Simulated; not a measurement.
**Angle-resolved view of monolayer SrPb2N2**

Wanted: the bands by layer, the work function or ionisation potential, and valence spectra of monolayer SrPb2N2.

Method: DFT, PBEsol, plane-wave PAW, default files, scalar-relativistic, in the first sound run; inputs show where later runs differ.

## (1) Starting point

Symmetry: P-3m1, No. 164, trigonal system. The conventional cell has a = 3.582 Å, b = 3.582 Å, c = 9.485 Å, α = 90.00°, β = 90.00°, γ = 120.00°. Nearest to Pb lie 3 N at 2.43 Å. Nearest to Sr lie 6 N at 2.64 Å. Nearest to N lie 3 Pb at 2.43 Å and 3 Sr at 2.64 Å. Farther neighbours and most contacts between anions are not listed.

## (2) The crystal that the slab is cut from

The crystal itself, as given and without relaxation, is the reference for what the surface changes.

input.yaml

```yaml
crystal:
  lattice:
    - [3.5824279516, 0.0, 0.0]
    - [-1.7912139758, 3.1024736133, 0.0]
    - [0.0, 0.0, 9.4849625017]
  atoms:
    - { symbol: Pb, position: [0.3333333333, 0.6666666667, 0.80613513] }
    - { symbol: Pb, position: [0.6666666667, 0.3333333333, 0.19386487] }
    - { symbol: Sr, position: [0.0, 0.0, 0.5] }
    - { symbol: "N", position: [0.3333333333, 0.6666666667, 0.32767127] }
    - { symbol: "N", position: [0.6666666667, 0.3333333333, 0.67232873] }
kpoints:
  mp_grid: { grid: [6, 6, 4] }
scf:
  occupations: { method: fermi_dirac, width: 0.02 }
  n_extra_bands: 4
hamiltonian:
  xc: pbesol
  pseudopotentials: { kind: paw }
output:
  forces: true
  stress: true
```

Started as:

```
> dft run input.yaml --threads 2 --pin off --max-ram 4096MiB --backend cpu --events-out ev --progress --plain --runs-dir out
```

Numbers of over 12 decimals in the logs are rounded to 6 here.

What it wrote:

```text
scf.n_extra_bands = 4 over 24 filled bands (N_el = 48.0): the run solves 28 bands
Engine: dft, x86_64-unknown-linux-gnu
Pseudopotentials: kind: paw
Pseudopotential: Pb, paw, valence charge 14, recommended cutoff 420 eV (normal), Pb.paw
Pseudopotential: Sr, paw, valence charge 10, recommended cutoff 420 eV (normal), Sr.paw
Pseudopotential: N, paw, valence charge 5, recommended cutoff 420 eV (normal), N.paw
Functional definition: PBEsol
  exchange = pbesol_x
  correlation = pbesol_c
Crystal: 5 atoms, lattice volume = 105.420 Å³
Basis set: ecut = 420 eV, 2017 PW (Γ), exchange–correlation on 48×48×128 points (8 copies of the dense FFT grid, shifted against one another)
Bands: 28, of which v1, the nominal top of the filled ones, is band 24 counted from 1 (23 counted from 0)
Symmetry: 12 space group operations
Space group: P-3m1 (ITA 164), of the structure as read, at distance tolerance 4.7e-5 Å
k-points: 24 of 144
Non-local potential: Pb, projectors of the file, l = 0: 2, l = 1: 2, l = 2: 2, l = 3: 2
Non-local potential: Sr, projectors of the file, l = 0: 3, l = 1: 2, l = 2: 2
Non-local potential: N, projectors of the file, l = 0: 2, l = 1: 2, l = 2: 1
PAW form: soft (Blöchl's): semilocal exchange-correlation on the pseudo side does not see the compensation charge
PAW frozen core: Pb, regenerated for the run's functional, and the local potential with it (the file was generated under x = pbe(κ = 0.804, μ = 0.219515), c = pbe(β = 0.066725))
PAW frozen core: Sr, regenerated for the run's functional, and the local potential with it (the file was generated under x = pbe(κ = 0.804, μ = 0.219515), c = pbe(β = 0.066725))
PAW frozen core: N, regenerated for the run's functional, and the local potential with it (the file was generated under x = pbe(κ = 0.804, μ = 0.219515), c = pbe(β = 0.066725))
PAW one-centre angular grid: Pb, 590 points (default); XC on 64 Gauss nodes
PAW one-centre angular grid: Sr, 110 points (default); XC on 64 Gauss nodes
PAW one-centre angular grid: N, 110 points (default); XC on 64 Gauss nodes
Initial density: superposition of atomic densities (neutral atoms: chi_scale 0, normalization atom), corrected by the library's trained network
Initial wavefunctions: pseudopotential atomic-orbital guess
Functional: x = pbesol(κ = 0.804, μ = 0.123457), c = pbesol(β = 0.046)
SCF iter   1: F=—  HF=-27759.993495 eV  |F-HF|=—  |Δ(HF+E_count)|=         —  Δρ=1.18e-2  dr2=1.88e-1  ethr=1.77e-3  ⟨swp⟩=9.2  Hψ=3996  notcnv=0
preconditioner: auto → Resta (q_TF=auto, 2.393 Å⁻¹)  ε∞=3.9  [insulator: Δε(μ)=0.183 eV  Ē_g=14.315 eV  σ=0.020 eV  W_gap=0.98  n_scr=24 (ndim 8)  ℏωp=24.5 eV  f_vac=0.015  D(μ)=0.01/eV (n_scr^D=0)  ε∞_Penn≈3.9]
SCF iter   2: F=—  HF=-27759.957844 eV  |F-HF|=—  |Δ(HF+E_count)|=   3.57e-2  Δρ=4.71e-3  dr2=6.00e-2  ethr=3.91e-4  ⟨swp⟩=3.0  Hψ=1224  notcnv=0
SCF iter   3: F=—  HF=-27759.950690 eV  |F-HF|=—  |Δ(HF+E_count)|=   7.15e-3  Δρ=1.71e-3  dr2=3.88e-3  ethr=1.25e-4  ⟨swp⟩=3.0  Hψ=936  notcnv=0
SCF iter   4: F=—  HF=-27759.950118 eV  |F-HF|=—  |Δ(HF+E_count)|=   5.73e-4  Δρ=6.39e-4  dr2=3.91e-4  ethr=8.08e-6  ⟨swp⟩=2.2  Hψ=931  notcnv=0
SCF iter   5: F=—  HF=-27759.950151 eV  |F-HF|=—  |Δ(HF+E_count)|=   3.38e-5  Δρ=1.17e-4  dr2=2.05e-5  ethr=8.14e-7  ⟨swp⟩=2.0  Hψ=826  notcnv=0
SCF iter   6: F=—  HF=-27759.950150 eV  |F-HF|=—  |Δ(HF+E_count)|=   1.74e-6  Δρ=2.64e-5  dr2=8.55e-7  ethr=4.27e-8  ⟨swp⟩=2.6  Hψ=1108  notcnv=0
SCF iter   7: F=-27759.950150 eV  HF=-27759.950150 eV  |F-HF|=1.35e-8  |Δ(HF+E_count)|=   6.89e-7  Δρ=5.05e-6  dr2=3.53e-8  ethr=2.08e-10  ⟨swp⟩=6.0  Hψ=2922  notcnv=0
SCF 1 converged in 7 iterations: F = -27759.950150 eV  dr2 = 3.53e-8
  greatest PAW one-centre occupation: 0.987 electrons in one spin orbital (limit 2), on the Sr atom at site 2 (counted from 0), in its partial waves of l = 0
SCF converged after 7 iterations
Free energy (F): -27759.950150 eV
Harris-Foulkes:  -27759.950150 eV  (|F-HF|=1.35e-8)
Internal energy: -27759.950148 eV  (E = F + TS)
E sigma→0 (E₀):  -27759.950149 eV
Entropy (-TS):   -0.000002 eV (-0.000 meV/atom)
Fermi energy:    9.552466 eV
--- Per-component energies (eV) ---
  E_band       = -143.057146
  E_kinetic    = 1079.431903
  E_local      = -3327.008785  (includes V_loc(G=0)·N_el)
  E_nonlocal   = 999.906493
  E_hartree    = 1217.198693
  E_xc         = -728.444138
  E_vxc        = -578.741324  (∫ρ·V_xc dr)
  E_paw        = -23400.617261  (= ΣΔE_a)
  E_vpaw       = -751.047088  (= ΣTr[D̂ρ^β])
  E_aug_tail   = 0.000271  (compensation charges beyond the density's cutoff)
  E_ewald      = -3600.732104
  E_core_change = 0.314778  (= ΣΔE_core)
  E_smearing   = -0.000002  (= −TS)
  E_closure    = -0.000000  (closes the sum)
  Σ components = -27759.950150   (vs F -27759.950150, Δ=0.00e0)
--- Forces (eV/Å), atoms counted from 1 ---
  atom   1  Pb    -0.00000000     0.00000000    -0.07056899
  atom   2  Pb     0.00000000    -0.00000000     0.07056899
  atom   3  Sr     0.00000000     0.00000000     0.00000000
  atom   4  N      0.00000000     0.00000000     0.09150869
  atom   5  N      0.00000000    -0.00000000    -0.09150869
  max |Σ_I F_I| component: 2.78e-17 eV/Å
--- Stress (GPa, compression-positive) ---
       -1.884716       0.000000      -0.000000
       -0.000000      -1.884716      -0.000000
       -0.000000       0.000000      -2.125255
  P = ⅓ Tr σ = -1.9649 GPa (-19.649 kbar)
```

The job ended after 1.4 s (2 threads of AMD EPYC 9R45, shared host; peak memory 0.46 GiB; 2 s of CPU time).

Numbers from this step:

```
free energy         : -27759.9502 eV
Fermi energy        : 9.552 eV
gap by band count   : 0.3114 eV
symmetry operations : 12
pressure            : -1.965 GPa
```

At -2.0 GPa the cell is away from the equilibrium volume of this level: left free, it would shrink.

## (3) Relaxing the atoms

System of this step: SrPb2N2. The cell holds 5 atoms: 2 Pb, 2 N and 1 Sr. Cell: a = 3.582 Å, b = 3.582 Å, c = 20.807 Å, α = 90.0°, β = 90.0°, γ = 120.0°. It derives from SrPb2N2. How the cell was made: sheets cut from a layered crystal; 1 sheet. Regions: L1, 1 atom (1 Pb); L2, 1 atom (1 N); L3, 1 atom (1 Sr); rest, 2 atoms (1 N and 1 Pb). Vacuum lies along c.

Levels and vacuum steps follow bond lengths, so the atoms are relaxed first. A dispersion term is on.

input.yaml

```yaml
crystal:
  lattice:
    - [3.582427952, 0.0, 0.0]
    - [-1.791213976, 3.102473613, 0.0]
    - [0.0, 0.0, 20.807360457]
  atoms:
    - { symbol: Pb, position: [0.333333333, 0.666666667, 0.639550628] }
    - { symbol: "N", position: [0.666666667, 0.333333333, 0.578555449] }
    - { symbol: Sr, position: [0.0, 0.0, 0.5] }
    - { symbol: "N", position: [0.333333333, 0.666666667, 0.421444551] }
    - { symbol: Pb, position: [0.666666667, 0.333333333, 0.360449372] }
kpoints:
  mp_grid: { grid: [6, 6, 1] }
scf:
  occupations: { method: fermi_dirac, width: 0.02 }
  n_extra_bands: 8
hamiltonian:
  xc: pbesol
  pseudopotentials: { kind: paw }
  dispersion: d3bj
output:
  forces: true
  write_potential: true
  volumetric_format: []
relax:
  f_tol: 0.03
  max_steps: 45
  cell: { fix: [c, alpha, beta] }
```

What it wrote:

```text
[...]
Crystal: 5 atoms, lattice volume = 231.261 Å³
Basis set: ecut = 420 eV, 4431 PW (Γ), exchange–correlation on 48×48×288 points (8 copies of the dense FFT grid, shifted against one another)
Bands: 32, of which v1, the nominal top of the filled ones, is band 24 counted from 1 (23 counted from 0)
Symmetry: 12 space group operations
[...]
k-points: 7 of 36
[...]
SCF iter   1: F=—  HF=-27760.974739 eV  |F-HF|=—  |Δ(HF+E_count)|=         —  Δρ=7.43e-3  dr2=1.80e-1  ethr=1.77e-3  ⟨swp⟩=11.7  Hψ=1514  notcnv=0
[...]
SCF iter   7: F=-27760.934135 eV  HF=-27760.934135 eV  |F-HF|=4.49e-8  |Δ(HF+E_count)|=   1.83e-6  Δρ=6.00e-6  dr2=7.78e-8  ethr=2.08e-10  ⟨swp⟩=11.0  Hψ=2041  notcnv=0
SCF 1 converged in 7 iterations: F = -27760.934135 eV  dr2 = 7.78e-8
[...]
relax step   1: F+E_penalty+E_count = -27760.93413460 eV  Δ(F+E_penalty+E_count) = +0.000e0 eV  max|allowed force component| = 2.217e-1 eV/Å  Δτ_max = 0.0000 Å  P = -1.643 GPa  Ω = 231.261 Å³  fix = [c, alpha, beta]  reactions: c -1.181 GPa  (7 SCF iters, dr2 threshold 1.00e-7 eV, accepted)
Crystal: 5 atoms, lattice volume = 217.459 Å³
Basis set: ecut = 420 eV, 4251 PW (Γ), exchange–correlation on 48×48×288 points (8 copies of the dense FFT grid, shifted against one another)
[...]
iter 1 solved again at ethr=2.28e-3 eV; its pass at ethr=3.10e-3 eV (dr2=1.10e0 eV) is discarded
[...]
SCF iter   8: F=-27760.854988 eV  HF=-27760.854988 eV  |F-HF|=1.18e-8  |Δ(HF+E_count)|=   3.40e-7  Δρ=3.87e-6  dr2=2.01e-8  ethr=1.04e-9  ⟨swp⟩=11.7  Hψ=1845  notcnv=0
SCF 2 converged in 8 iterations: F = -27760.854988 eV  dr2 = 2.01e-8
relax step   2: F+E_penalty+E_count = -27760.85498836 eV  Δ(F+E_penalty+E_count) = +7.915e-2 eV  max|allowed force component| = 5.546e-1 eV/Å  Δτ_max = 0.1581 Å  P = +2.432 GPa  Ω = 217.459 Å³  energy of the carried Pulay correction = +7.804e-3 eV  fix = [c, alpha, beta]  (8 SCF iters, dr2 threshold 5.00e-7 eV, rejected (line search))
Crystal: 5 atoms, lattice volume = 222.444 Å³
Basis set: ecut = 420 eV, 4323 PW (Γ), exchange–correlation on 48×48×288 points (8 copies of the dense FFT grid, shifted against one another)
[...]
SCF iter  11: F=-27760.998614 eV  HF=-27760.998614 eV  |F-HF|=1.09e-11  |Δ(HF+E_count)|=  4.00e-11  Δρ=2.67e-8  dr2=1.63e-12  ethr=1.00e-12  ⟨swp⟩=7.1  Hψ=1091  notcnv=0
SCF 3 converged in 11 iterations: F = -27760.998614 eV  dr2 = 1.63e-12
relax step   3: F+E_penalty+E_count = -27760.99861381 eV  Δ(F+E_penalty+E_count) = -6.448e-2 eV  max|allowed force component| = 2.602e-1 eV/Å  Δτ_max = 0.0194 Å  P = -0.534 GPa  Ω = 222.444 Å³  energy of the carried Pulay correction = +4.931e-3 eV  fix = [c, alpha, beta]  reactions: c -0.854 GPa  (11 SCF iters, accepted)
[...]
relax step   4: F+E_penalty+E_count = -27761.00170317 eV  Δ(F+E_penalty+E_count) = -3.089e-3 eV  max|allowed force component| = 1.853e-1 eV/Å  Δτ_max = 0.0634 Å  P = +0.321 GPa  Ω = 222.184 Å³  energy of the carried Pulay correction = +5.079e-3 eV  fix = [c, alpha, beta]  reactions: c +0.686 GPa  (7 SCF iters, dr2 threshold 5.00e-7 eV, accepted)
[...]
relax step   5: F+E_penalty+E_count = -27761.00679869 eV  Δ(F+E_penalty+E_count) = -5.096e-3 eV  max|allowed force component| = 8.879e-3 eV/Å  Δτ_max = 0.0284 Å  P = +0.012 GPa  Ω = 221.864 Å³  energy of the carried Pulay correction = +5.262e-3 eV  fix = [c, alpha, beta]  reactions: c +0.045 GPa  (6 SCF iters, dr2 threshold 5.00e-7 eV, accepted)
[...]
SCF iter   7: F=-27761.002947 eV  HF=-27761.002947 eV  |F-HF|=2.18e-11  |Δ(HF+E_count)|=  6.91e-11  Δρ=1.34e-7  dr2=4.14e-11  ethr=1.00e-12  ⟨swp⟩=7.0  Hψ=1508  notcnv=0
SCF 6 converged in 7 iterations: F = -27761.002947 eV  dr2 = 4.14e-11
relax step   6: F+E_penalty+E_count = -27761.00294729 eV  Δ(F+E_penalty+E_count) = +3.851e-3 eV  max|allowed force component| = 8.956e-3 eV/Å  Δτ_max = 0.0000 Å  P = -0.016 GPa  Ω = 221.864 Å³  fix = [c, alpha, beta]  reactions: c +0.031 GPa  stress off target by 4.00e-2 GPa on what of the cell is left free  SCF on the basis re-selected at this cell (its energy is not comparable with the rows above)  (7 SCF iters)
basis re-selected at this cell: Δ(F+E_penalty+E_count) = +3.851e-3 eV, ΔP = -0.028 GPa vs the last step (what re-selecting the basis moved, of the pressure what is left beyond the Pulay correction that the steps carried, after the strain that the cell walked since its last selection, with what the two solves' SCF thresholds leave and, on support functions, any second-order correction that the steps lacked; it is no m [...]
WARN: The input density's exchange-correlation potential varies sharply where the density is thin. Do not read a vacuum level from v_tot or v_xc, or from such a field of the output density. On a cell that repeats whose density bears no net charge and no dipole along the vacuum's axis use v_es (v_loc + v_h of the components); under efield.dipole_correction with no amplitude use v_es + v_field, which holds any external [...]
SCF converged after 7 iterations
Free energy (F): -27761.002947 eV
[...]
Internal energy: -27761.002947 eV  (E = F + TS)
E sigma→0 (E₀):  -27761.002947 eV
Fermi energy:    2.477665 eV
[...]
--- Forces (eV/Å), atoms counted from 1 ---
  atom   1  Pb     0.00000000     0.00000000     0.00895579
  atom   2  N     -0.00000000     0.00000000     0.00404380
  atom   3  Sr     0.00000000     0.00000000     0.00000000
  atom   4  N      0.00000000    -0.00000000    -0.00404380
  atom   5  Pb    -0.00000000    -0.00000000    -0.00895579
  max |Σ_I F_I| component: 1.33e-17 eV/Å
--- Stress (GPa, compression-positive) ---
       -0.039992      -0.000000       0.000000
       -0.000000      -0.039992      -0.000000
        0.000000      -0.000000       0.031040
  P = ⅓ Tr σ = -0.0163 GPa (-0.163 kbar)
--- Band table (eV; the first three rows and the last of 7) ---
  k-point 0: bands = [... 20 lower, 0.7707, 1.3568, 1.3568, 1.6491, 3.3035, 3.9179, 6.0886, 6.5061, ... 4 higher]
  k-point 1: bands = [... 20 lower, 0.6412, 0.9135, 1.0893, 1.5746, 4.2780, 4.6144, 6.1804, 6.6670, ... 4 higher]
  k-point 2: bands = [... 20 lower, 0.2369, 0.7134, 0.8285, 1.4605, 4.1366, 4.5056, 5.4413, 6.2044, ... 4 higher]
  k-point 6: bands = [... 20 lower, -0.2483, -0.2483, 0.9508, 0.9508, 4.3749, 4.6510, 5.5085, 5.5085, ... 4 higher]
--- Relaxed structure (5 steps of the walk, 4 accepted, 1 SCFs on fresh bases) ---
  F+E_penalty+E_count = -27761.00294729 eV   max|allowed force component| = 8.956e-3 eV/Å   (the final SCF, on the basis selected at the relaxed cell)
  cell:  # Å, volume = 221.8637 Å³
    - [3.508887, 0, 0]
    - [-1.754443, 3.038785, 0]
    - [0, 0, 20.807360457]
  atoms:
    - { symbol: Pb, position: [0.333333, 0.666667, 0.638302] }
    - { symbol: N, position: [0.666667, 0.333333, 0.576861] }
    - { symbol: Sr, position: [0, 0, 0.5] }
    - { symbol: N, position: [0.333333, 0.666667, 0.423139] }
    - { symbol: Pb, position: [0.666667, 0.333333, 0.361698] }
```

The job ended after 4 s (2 threads; peak memory 0.57 GiB; 7.4 s of CPU time).

The steps of the relaxation:

```csv
step,energy less that of the first step (eV),largest force component (eV/Å),pressure (GPa),volume (Å³)
1,0.0000,0.2217,-1.64,231.26
2,0.0791,0.5545,2.43,217.46
3,-0.0645,0.2602,-0.53,222.44
4,-0.0676,0.1853,0.32,222.18
5,-0.0727,0.0089,0.01,221.86
6*,-0.0688,0.0090,-0.02,221.86
```

Relaxation steps marked * repeat the geometry before them on a plane-wave basis chosen anew for their cell, so energy and pressure can jump there. Relaxation step 2 was tried and not accepted.

The run keeps the 12 symmetry operations that it works with, so distortions that break them were not tested.

```csv
cell as run,before,after,change
a (Å),3.582,3.509,-2.1 %
b (Å),3.582,3.509,-2.1 %
```

The atoms that moved most (Å, along periodic axes as changes of fractional coordinates times the final cell, across vacuum about the mean position):

```csv
atom,dx,dy,dz,length
N4,0.000,0.000,0.035,0.035
N2,0.000,0.000,-0.035,0.035
Pb1,0.000,0.000,-0.026,0.026
Pb5,0.000,0.000,0.026,0.026
```

Final coordinates:

```cif
data_structure
_symmetry_space_group_name_H-M 'P 1'
_symmetry_Int_Tables_number 1
_cell_length_a 3.5089
_cell_length_b 3.5089
_cell_length_c 20.8074
_cell_angle_alpha 90.000
_cell_angle_beta 90.000
_cell_angle_gamma 120.000
_cell_volume 221.86
loop_
_atom_site_label
_atom_site_type_symbol
_atom_site_fract_x
_atom_site_fract_y
_atom_site_fract_z
_atom_site_occupancy
Pb1 Pb 0.33333 0.66667 0.63830 1
N2 N 0.66667 0.33333 0.57686 1
Sr3 Sr 0.00000 0.00000 0.50000 1
N4 N 0.33333 0.66667 0.42314 1
Pb5 Pb 0.66667 0.33333 0.36170 1
```

A gap read on the k-mesh alone can miss the band edges.

This step gave:

```yaml
free_energy: -27761.0029 eV
fermi_energy: 2.478 eV
pressure: -0.01631 GPa
gap_on_the_k_mesh: 1.654 eV
ionisation_potential_upper_face: 4.799 eV
upper_vacuum_level_less_the_lowest_empty_level_kohn_sham_affinity: 3.145 eV
ionisation_potential_lower_face: 4.799 eV
```

The relaxation ends with a largest force component of 0.0090 eV/Å.

[end of part 1 of 4]

[Logs are printed without paths, hosts, clocks, repeated set-up lines and the standing remarks that a program may print on its own settings, such as how far it seeks lower states.]

[Hosts, paths, dates, database ids (printed as entryN), source tags and the programs' standing remarks are cut or masked in the printed files.]

[Maps of the electrostatic potential energy from the program leave out the sawtooth potential of an applied field or a dipole correction, so their vacuum need not be flat; work functions include it.]
